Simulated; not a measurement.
## MoP (P-6m2): Drude plasma energy along x against volume

The cell of MoP (P-6m2) is scaled evenly and the response computed anew at each volume, on one mesh. x, y and z are the Cartesian axes of the input cell.

Cell: a, b, c = 3.223, 3.223, 3.191 Å (primitive vectors), 2 atoms.

Method: LDA, independent particles, k-mesh 12×12×9 with interpolation inside its cells, Gaussian parameter 0.1 eV.

Launch of the response step: `dft run input.yaml --threads 4 --pin off --max-ram 8192MiB --backend cpu --events-out ev --progress --plain --runs-dir out`. The series took 5.5 min in all, on 4 threads of Intel(R) Xeon(R) Processor @ 2.70GHz (shared host).

| V/V₀ | V (Å³, primitive cell) | Drude plasma energy along x (eV) |
| --- | --- | --- |
| 0.94 | 26.98 | 5.503 |
| 0.96 | 27.56 | 5.391 |
| 0.98 | 28.13 | 5.284 |
| 1.00 | 28.71 | 5.181 |
| 1.02 | 29.28 | 5.081 |
| 1.04 | 29.85 | 4.985 |
| 1.06 | 30.43 | ? |

For small changes the quantity should be close to linear in ln V.

Working, on the rows shown:

| x = ln(V/V₀) | y = Drude plasma energy along x |
| --- | --- |
| -0.0618754 | 5.503 |
| -0.040822 | 5.391 |
| -0.0202027 | 5.284 |
| 0 | 5.181 |
| 0.0198026 | 5.081 |
| 0.0392207 | 4.985 |

Means: x̄ = -0.010646, ȳ = 5.2375. Σ(x − x̄)(y − ȳ) = -0.03664, Σ(x − x̄)² = 0.007154. Slope = -0.03664 / 0.007154 = -5.121; intercept = ȳ − slope · x̄ = 5.183. The line misses the rows shown by at most 0.0031 eV.

Q: Predict the last column of the withheld row from the fit.

A: At x = 0.058269 the line gives y = 4.8846 eV. The run gave 4.892 eV, so the extrapolation is off by 0.0074 eV, 1.2 % of the range in the table.

Between the rows on either side of x = 0 the slope is (5.081 − 5.284) / (0.019803 − (-0.020203)) = -5.074. So d ln ωp/d ln V = -0.98; free electrons would give −0.50. The values come from a sum over the points of one k-mesh and carry its error, which is largest for Fermi-surface quantities. Spin-orbit coupling is left out.
